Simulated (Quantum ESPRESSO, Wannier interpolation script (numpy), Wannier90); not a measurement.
# FePt: Hall response at cheaper and tighter settings, part 2 of 2

Aim: repeat the whole chain for FePt with tighter settings, and see what each step buys.

Quantum ESPRESSO and Wannier90; PBE, plane waves, spinors with spin–orbit coupling; Wannier interpolation.

So far. Step 7 (The state with spin–orbit coupling, Quantum ESPRESSO): Against the run before, the free energy moves by -217 meV an atom.

## Step 8: Wannier90

Level of this step: PBE plane-wave DFT on spinors with spin-orbit coupling, PseudoDojo norm-conserving fully relativistic potentials; Wannier functions (Wannier90).

Wannier90 is run for this member, with no localisation steps.

w.win

```
num_wann = 36
num_bands = 74
exclude_bands = 1-16
dis_win_max = 65.37
dis_froz_max = 23.69
dis_num_iter = 40
dis_conv_tol = 1e-7
dis_mix_ratio = 0.8
num_iter = 0
conv_tol = 1e-6
conv_window = 4
num_print_cycles = 50
guiding_centres = true
spinors = true
spn_formatted = true
write_u_matrices = true
begin projections
f=0.000000,0.000000,0.000000:s;p;d
f=0.500000,0.500000,0.500000:s;p;d
end projections
begin unit_cell_cart
ang
 2.72350000 0.00000000 0.00000000
 0.00000000 2.72350000 0.00000000
 0.00000000 0.00000000 3.72000000
end unit_cell_cart
begin atoms_frac
Fe 0.00000000 0.00000000 0.00000000
Pt 0.50000000 0.50000000 0.50000000
end atoms_frac
mp_grid = 5 5 4
begin kpoints
 0.0000000000 0.0000000000 0.0000000000
 0.0000000000 0.0000000000 0.2500000000
 0.0000000000 0.0000000000 0.5000000000
 ... (the rest of the uniform mesh)
end kpoints
```

Started as:

```sh
$ OMP_NUM_THREADS=1 mpirun -n 8 wannier90.x w > wannier90.out
```

Output:

```text
[excerpt: banners, tables of k-points and intermediate centres left out]
                                    SYSTEM
                                    ------
                              Lattice Vectors (Ang)
                    a_1     2.723500   0.000000   0.000000
                    a_2     0.000000   2.723500   0.000000
                    a_3     0.000000   0.000000   3.720000
                   Unit Cell Volume:      27.59292  (Ang^3)
                        Reciprocal-Space Vectors (Ang^-1)
                    b_1     2.307026   0.000000   0.000000
[...]
 All done: wannier90 exiting
```

Wannier90's subspace iteration was stopped at its cap, which is common practice; the check of the interpolation is the first test of the model.

Read from the output:

- gauge-invariant spread: 24.16 Å²
- diagonal spread: 4.95e-4 Å²
- off-diagonal spread: 18.69 Å²
- total spread: 42.84 Å²

Interpolated by postw90 (geninterp) along a path through the zone, the model misses the run's bands near the Fermi energy by 18 meV r.m.s. (130 meV at most).

## Step 9: Berry-phase sums

The same sums are made on Wannier90's model.

berry.in

```
seed = w
model = wannier90
reduce_mesh = true
fermi_energy = 20.68950
temperature = 300
threads = 8
electrons = 18
moments = 0.000 0.000 3.030  0.000 -0.000 0.396
meshes = 35 35 28  75 75 60  110 110 88
outer_window = 10.87 65.37
frozen_window = 10.87 23.69
broadening = 0.05
plane = -0.5 -0.0 -0.5  1 0 0  0 0 1
plane_points = 61
node_window = 0.2
node_mesh = 14
```

Started as:

```sh
$ python berry.py berry.in
```

Output:

```text
Wannier interpolation of Berry-phase quantities

 bands 74, functions 36, k-points 100 (5 5 4), neighbours 6
 states in the outer window: 66 to 72; frozen: 20 to 24
 subspace: Omega_I = 24.1572 A^2 [...]; least singular value of the projections 1.56e-01; [...]; share on the trial orbitals 0.9885
 total spread 42.8443 A^2
   n      centre (A)                     spread (A^2)
   1    0.0000    0.0000    0.0000     1.5740
   2    0.0000    0.0000    0.0000     1.6369
   3    0.0000    0.0000    0.0000     1.6278
   4    0.0000    0.0000    0.0000     1.7117
   5    0.0000    0.0000    0.0000     1.5980
   6    0.0000    0.0000    0.0000     1.6613
[...]
sums are averaged over 16 operations of the point group (8 with time reversal)
 Fermi level of the model for 18 electrons at 300 K: 20.7544 eV (+65 meV from the typed one)
 model ready after 8 s

 anomalous Hall conductivity at the Fermi level (S/cm)
   mesh            T = 0: yz          zx          xy    |  T: yz          zx          xy       seconds   points summed
   35   35   28          0.0         0.0      -847.6  |         0.0         0.0      -818.5      11.8     34300
   75   75   60          0.0         0.0      -801.8  |         0.0         0.0      -818.7      10.8     28800
  110  110   88          0.0         0.0      -816.8  |         0.0         0.0      -825.4      31.8     93600
 mesh 35 35 28: spin Hall z:xy x:yz y:zx     352.2     871.7     295.0; orbital    1466.4     954.4    1003.6; Nernst   0.000   0.000  -0.543
 mesh 75 75 60: spin Hall z:xy x:yz y:zx     348.1     923.8     286.5; orbital    1445.4     989.2    1008.3; Nernst   0.000   0.000  -0.290
 mesh 110 110 88: spin Hall z:xy x:yz y:zx     343.5     938.6     287.7; orbital    1447.0     998.1    1010.4; Nernst   0.000   0.000  -0.548
 largest part removed by the averaging on the shifted mesh 35 35 28 (noise of model and mesh): ahc 2, shc 111, ohc 56

 at the Fermi level, T = 300 K: states below 18.000, density of states 1.340 /eV a cell
 anomalous Nernst conductivity yz zx xy (A/(m K)):     0.000     0.000    -0.548
 plasma energies xx yy zz (eV):    6.473    6.473    5.538
 spin moment of the model (muB):    0.000    0.000    3.330
 orbital moment about the atoms (muB):   0.0000   0.0000   0.1467
 spin Hall conductivity ((hbar/e) S/cm); rows current, columns field
   x         0.0        0.0        0.0
             0.0        0.0      938.6
             0.0     -287.7        0.0
   y         0.0        0.0     -938.6
             0.0        0.0        0.0
           287.7        0.0        0.0
   z         0.0      343.5        0.0
          -343.5        0.0        0.0
             0.0        0.0        0.0
 orbital (atom-centred) Hall conductivity ((hbar/e) S/cm); rows current, columns field
   x         0.0        0.0        0.0
             0.0        0.0      998.1
             0.0    -1010.4        0.0
   y         0.0        0.0     -998.1
             0.0        0.0        0.0
          1010.4        0.0        0.0
   z         0.0     1447.0        0.0
         -1447.0        0.0        0.0
             0.0        0.0        0.0
[...]
curvature map on 61 x 61 points: largest |Omega| x y z (A^2)      264.5        0.0      384.6

 touching points of neighbouring bands within 0.2 eV: 9 found (4 s; the search isn't exhaustive)
    k (fractional)              lower band  E-EF (eV)  Chern number
  -0.2568  -0.2568  -0.1263       18       0.167 line or unresolved
   0.2568   0.2568   0.1263       18       0.167 line or unresolved
   0.2568   0.2568  -0.1263       18       0.167 line or unresolved
  -0.2568   0.2568   0.1263       18       0.167 line or unresolved
   0.2568  -0.2568   0.1263       18       0.167 line or unresolved
  -0.2568   0.2568  -0.1263       18       0.167 line or unresolved
   0.2568  -0.2568  -0.1263       18       0.167 line or unresolved
  -0.2568  -0.2568   0.1263       18       0.167 line or unresolved
   0.0000   0.0000  -0.2042       19       0.077       +1

 done after 72 s
```

Run time: 72 s. Hardware: 8 threads; peak memory 0.46 GiB; 8 min of CPU time.

Counting electrons on the dense mesh moves the Fermi energy by +65 meV from the typed one; the mesh and smearing of the self-consistent run and the miss of the model all enter. All sums of the script use the moved value.

The model follows the run's bands within 1.5 eV of the Fermi energy to 18 meV r.m.s. and 130 meV at worst, inside the 50 and 400 meV that were set as limits.

On the meshes from coarse to fine the Hall conductivity along the spin axis at 300 K reads -818, -819 and -825 S/cm. The last step changes it by under 1 %, so at the Fermi energy the sum has settled for this model.

On the meshes from coarse to fine the spin Hall component z:xy at 300 K reads 352, 348 and 344 (hbar/e) S/cm. The last step changes it by about 1 %, so at the Fermi energy the sum has settled for this model.

## Step 10: The state with spin–orbit coupling, Quantum ESPRESSO

The chain is run anew with the cutoff, the self-consistent mesh, the Wannier mesh and the top of the frozen window raised together, so their effects aren't told apart.

Starting order: parallel moments, majority spin along (0.00, 0.00, 1.00).

scf.in

```
&control
  calculation = 'scf', prefix = 'w', outdir = './tmp', pseudo_dir = './pseudo'
/
&system
  ibrav = 0, nat = 2, ntyp = 2
  ecutwfc = 90
  occupations = 'smearing', smearing = 'fd', degauss = 0.003675
  nbnd = 55
  noncolin = .true., lspinorb = .true.
  starting_magnetization(1) = 0.262, angle1(1) = 0.0000, angle2(1) = 0.0000
/
&electrons
  conv_thr = 1e-09, mixing_beta = 0.4, mixing_mode = 'plain', electron_maxstep = 100
/
CELL_PARAMETERS angstrom
 2.72350000 0.00000000 0.00000000
 0.00000000 2.72350000 0.00000000
 0.00000000 0.00000000 3.72000000
ATOMIC_SPECIES
 Fe 1.0 Fe.upf
 Pt 1.0 Pt.upf
ATOMIC_POSITIONS crystal
 Fe 0.00000000 0.00000000 0.00000000
 Pt 0.50000000 0.50000000 0.50000000
K_POINTS automatic
 10 10 7 0 0 0
```

Started as:

```sh
$ OMP_NUM_THREADS=1 mpirun -n 8 pw.x -nk 8 -in scf.in > scf.out
```

Output:

```text
[excerpt: banner, timings and solver notes left out]
[banner, memory and clock lines left out]
     bravais-lattice index     =            0
     lattice parameter (alat)  =       5.1467  a.u.
     unit-cell volume          =     186.2063 (a.u.)^3
     number of atoms/cell      =            2
     number of atomic types    =            2
     number of electrons       =        34.00
[...]
xc contribution           =     -83.31381047 Ry
     ewald contribution        =    -368.97601571 Ry
     total magnetization       =     0.00     0.00     3.34 Bohr mag/cell
     absolute magnetization    =     3.52 Bohr mag/cell
     convergence has been achieved in  13 iterations
     XML data file, charge density, pseudopotentials, collected wavefunctions
                                        0.00s GPU  (     521 calls)
                                        0.00s GPU  (     521 calls)
[key lines of the parts left out:]
!    total energy              =    -512.31240551 Ry
the Fermi energy is    20.7889 ev
```

It took 55 s on 8 MPI ranks.

Numbers from this step:

| Item | Value |
| --- | --- |
| Fermi energy | 20.79 eV |
| magnetization | 0, 0, 3.34 μB |
| absolute magnetization | 3.52 μB |

The run ends ferromagnetic, in the typed pattern.

Against the run before, the free energy moves by -18 meV an atom.

## Step 11: Wannier90

Wannier90 is run for this member, with no localisation steps.

w.win, as its differences from that of step 8:

```diff
@@ -3,4 +3,4 @@
 exclude_bands = 1-16
-dis_win_max = 65.37
-dis_froz_max = 23.69
+dis_win_max = 65.69
+dis_froz_max = 24.79
 dis_num_iter = 40
@@ -30,7 +30,7 @@
 end atoms_frac
-mp_grid = 5 5 4
+mp_grid = 6 6 5
 begin kpoints
  0.0000000000 0.0000000000 0.0000000000
- 0.0000000000 0.0000000000 0.2500000000
- 0.0000000000 0.0000000000 0.5000000000
+ 0.0000000000 0.0000000000 0.2000000000
+ 0.0000000000 0.0000000000 0.4000000000
  ... (the rest of the uniform mesh)
```

Started as:

```sh
$ OMP_NUM_THREADS=1 mpirun -n 8 wannier90.x w > wannier90.out
```

Output:

```text
[excerpt: banners, tables of k-points and intermediate centres left out]
                                    SYSTEM
                                    ------
                              Lattice Vectors (Ang)
                    a_1     2.723500   0.000000   0.000000
                    a_2     0.000000   2.723500   0.000000
                    a_3     0.000000   0.000000   3.720000
                   Unit Cell Volume:      27.59292  (Ang^3)
                        Reciprocal-Space Vectors (Ang^-1)
                    b_1     2.307026   0.000000   0.000000
[...]
 All done: wannier90 exiting
```

Wannier90's subspace iteration was stopped at its cap, which is common practice; the check of the interpolation is the first test of the model.

Numbers from this step:

```yaml
gauge_invariant_spread: 24.72 Å²
diagonal_spread: 5.59e-4 Å²
off_diagonal_spread: 19.28 Å²
total_spread: 44.01 Å²
```

Interpolated by postw90 (geninterp) along a path through the zone, the model misses the run's bands near the Fermi energy by 5.4 meV r.m.s. (37 meV at most).

## Step 12: Berry-phase sums

The same sums are made on Wannier90's model.

berry.in

```
seed = w
model = wannier90
reduce_mesh = true
fermi_energy = 20.78890
temperature = 300
threads = 8
electrons = 18
moments = 0.000 -0.000 3.019  -0.000 0.000 0.388
meshes = 36 36 30  72 72 60  108 108 90
outer_window = 10.87 65.69
frozen_window = 10.87 24.79
broadening = 0.05
plane = -0.5 -0.0 -0.5  1 0 0  0 0 1
plane_points = 61
node_window = 0.2
node_mesh = 14
```

Started as:

```sh
$ python berry.py berry.in
```

Output:

```text
Wannier interpolation of Berry-phase quantities

 bands 74, functions 36, k-points 180 (6 6 5), neighbours 6
 states in the outer window: 67 to 73; frozen: 20 to 24
 subspace: Omega_I = 24.7249 A^2 [...]; least singular value of the projections 1.56e-01; [...]; share on the trial orbitals 0.9881
 total spread 44.0055 A^2
   n      centre (A)                     spread (A^2)
   1    0.0000    0.0000    0.0000     1.6120
   2    0.0000    0.0000    0.0000     1.6955
   3    0.0000    0.0000    0.0000     1.6708
   4    0.0000    0.0000    0.0000     1.8144
   5    0.0000    0.0000    0.0000     1.6424
   6    0.0000    0.0000    0.0000     1.7055
[...]
sums are averaged over 16 operations of the point group (8 with time reversal)
 Fermi level of the model for 18 electrons at 300 K: 20.7603 eV (-29 meV from the typed one)
 model ready after 10 s

 anomalous Hall conductivity at the Fermi level (S/cm)
   mesh            T = 0: yz          zx          xy    |  T: yz          zx          xy       seconds   points summed
   36   36   30          0.0         0.0      -828.9  |         0.0         0.0      -876.5      15.0     38880
   72   72   60          0.0         0.0      -827.9  |         0.0         0.0      -862.1      12.3     35280
  108  108   90          0.0         0.0      -878.6  |         0.0         0.0      -870.1      34.2     99000
 mesh 36 36 30: spin Hall z:xy x:yz y:zx     331.3     939.6     268.1; orbital    1437.8     946.2    1022.8; Nernst   0.000   0.000   0.170
 mesh 72 72 60: spin Hall z:xy x:yz y:zx     321.4     939.2     276.7; orbital    1431.5     955.8    1021.0; Nernst   0.000   0.000  -0.321
 mesh 108 108 90: spin Hall z:xy x:yz y:zx     322.2     941.3     279.5; orbital    1431.3     970.0    1020.7; Nernst   0.000   0.000  -0.631
 largest part removed by the averaging on the shifted mesh 36 36 30 (noise of model and mesh): ahc 0, shc 63, ohc 59

 at the Fermi level, T = 300 K: states below 18.000, density of states 1.337 /eV a cell
 anomalous Nernst conductivity yz zx xy (A/(m K)):     0.000     0.000    -0.631
 plasma energies xx yy zz (eV):    6.320    6.320    5.523
 spin moment of the model (muB):    0.000    0.000    3.332
 orbital moment about the atoms (muB):   0.0000   0.0000   0.1458
 spin Hall conductivity ((hbar/e) S/cm); rows current, columns field
   x         0.0        0.0        0.0
             0.0        0.0      941.3
             0.0     -279.5        0.0
   y         0.0        0.0     -941.3
             0.0        0.0        0.0
           279.5        0.0        0.0
   z         0.0      322.2        0.0
          -322.2        0.0        0.0
             0.0        0.0        0.0
 orbital (atom-centred) Hall conductivity ((hbar/e) S/cm); rows current, columns field
   x         0.0        0.0        0.0
             0.0        0.0      970.0
             0.0    -1020.7        0.0
   y         0.0        0.0     -970.0
             0.0        0.0        0.0
          1020.7        0.0        0.0
   z         0.0     1431.3        0.0
         -1431.3        0.0        0.0
             0.0        0.0        0.0
[...]
curvature map on 61 x 61 points: largest |Omega| x y z (A^2)      238.0        0.0      381.2

 touching points of neighbouring bands within 0.2 eV: 1 found (4 s; the search isn't exhaustive)
    k (fractional)              lower band  E-EF (eV)  Chern number
   0.0000   0.0000  -0.2034       19       0.085       +1

 done after 83 s
```

Elapsed: 83 s, on 8 threads; peak memory 0.72 GiB.

Counting electrons on the dense mesh moves the Fermi energy by -29 meV from the typed one; the mesh and smearing of the self-consistent run and the miss of the model all enter. All sums of the script use the moved value.

The model follows the run's bands within 1.5 eV of the Fermi energy to 5.4 meV r.m.s. and 37 meV at worst, inside the 50 and 400 meV that were set as limits.

On the meshes from coarse to fine the Hall conductivity along the spin axis at 300 K reads -877, -862 and -870 S/cm. The last step changes it by under 1 %, so at the Fermi energy the sum has settled for this model.

On the meshes from coarse to fine the spin Hall component z:xy at 300 K reads 331, 321 and 322 (hbar/e) S/cm. The last step changes it by under 1 %, so at the Fermi energy the sum has settled for this model.

## Step 13: Side by side

| run | Hall conductivity along the spin axis (S/cm) | spin Hall conductivity ((hbar/e) S/cm) | miss along the path near the Fermi energy, r.m.s. (eV) |
| --- | --- | --- | --- |
| 925.2 eV, SCF 6×6×5, Wannier 4×4×3 | -882 | 357 | 0.035 |
| 1047.6 eV, SCF 8×8×6, Wannier 5×5×4 | -825 | 344 | 0.0183 |
| 1224.5 eV, SCF 10×10×7, Wannier 6×6×5 | -870 | 322 | 0.0054 |

The runs together. Anomalous Hall conductivity against shift of the Fermi energy, zero at the neutral filling:

| shift of the Fermi energy (eV) | 925.2 eV, SCF 6×6×5, Wannier 4×4×3 (S/cm) | 1047.6 eV, SCF 8×8×6, Wannier 5×5×4 (S/cm) | 1224.5 eV, SCF 10×10×7, Wannier 6×6×5 (S/cm) |
| --- | --- | --- | --- |
| -1.50 | -1137 | -1232 | -1324 |
| -1.35 | -1250 | -1531 | -1442 |
| -1.20 | -1261 | -1444 | -1452 |
| -1.05 | -1626 | -1548 | -1664 |
| -0.95 | -1597 | -1494 | -1682 |
| -0.80 | -1931 | -2041 | -2163 |
| -0.65 | -2174 | -2088 | -2185 |
| -0.50 | -1516 | -1622 | -1632 |
| -0.35 | -1180 | -1186 | -1199 |
| -0.20 | -1024 | -1044 | -1055 |
| -0.05 | -912 | -867 | -912 |
| 0.00 | -882 | -825 | -870 |
| 0.05 | -856 | -793 | -828 |
| 0.20 | -754 | -668 | -706 |
| 0.35 | -653 | -480 | -540 |
| 0.50 | -85.5 | 180 | 146 |
| 0.65 | -78.4 | -65.2 | -33.6 |
| 0.80 | -84.8 | -72.4 | -92.2 |
| 0.95 | -311 | -44.4 | -130 |
| 1.05 | 359 | 550 | 558 |
| 1.20 | 1275 | 1109 | 1145 |
| 1.35 | 1193 | 1122 | 1152 |
| 1.50 | 885 | 824 | 845 |

## Step 14: Summary of results

| Item | Value |
| --- | --- |
| Hall conductivity along the spin axis, 925.2 eV, SCF 6×6×5, Wannier 4×4×3 | -882 S/cm |
| Hall conductivity along the spin axis, 1047.6 eV, SCF 8×8×6, Wannier 5×5×4 | -825 S/cm |
| Hall conductivity along the spin axis, 1224.5 eV, SCF 10×10×7, Wannier 6×6×5 | -870 S/cm |

**Reading.** From the first to the last of the runs compared the Hall conductivity along the spin axis goes from -882 to -870 S/cm; the last two runs agree within 6 %. The spin Hall value goes 357 → 344 → 322. The net moment goes 3.37 → 3.36 → 3.34 μB, and the miss along the path 35 → 18 → 5.4 meV. Only the intrinsic part is computed; wherever there are carriers, scattering adds side-jump and skew parts of either sign. The typed magnetic state was kept.

Computed beside measured (sizes):

| run | computed (S/cm) | measured | ratio |
| --- | --- | --- | --- |
| 925.2 eV, SCF 6×6×5, Wannier 4×4×3 | 882 | 1267 | 0.70 |
| 1047.6 eV, SCF 8×8×6, Wannier 5×5×4 | 825 | 1267 | 0.65 |
| 1224.5 eV, SCF 10×10×7, Wannier 6×6×5 | 870 | 1267 | 0.69 |

How well it matches: The last run gives 0.69 of the measured value, the right size but not more. The cited paper computes 818 S/cm itself, close to the value here, so the miss is not peculiar to this run. The measured part still holds the side jump, and samples differ; the intrinsic part is sensitive to where the functional puts states near the Fermi energy.

[Logs and program files are shortened in this print: banners, set-up blocks, solver, clock and traceback lines can be left out without a mark of their own.]

[Logs are printed without paths, hosts, clocks, repeated set-up lines and the standing remarks that a program may print on its own settings, such as how far it seeks lower states.]

[Hosts, paths, dates, database ids (printed as entryN), source tags and the programs' standing remarks are cut or masked in the printed files.]

[Where a cell is said to come from a database of computed structures, the database is the Materials Project.]

[Lattice constants of own cells that a recipe calls measured were typed without a cited source.]

[This study's Quantum ESPRESSO runs used version 7.5.]
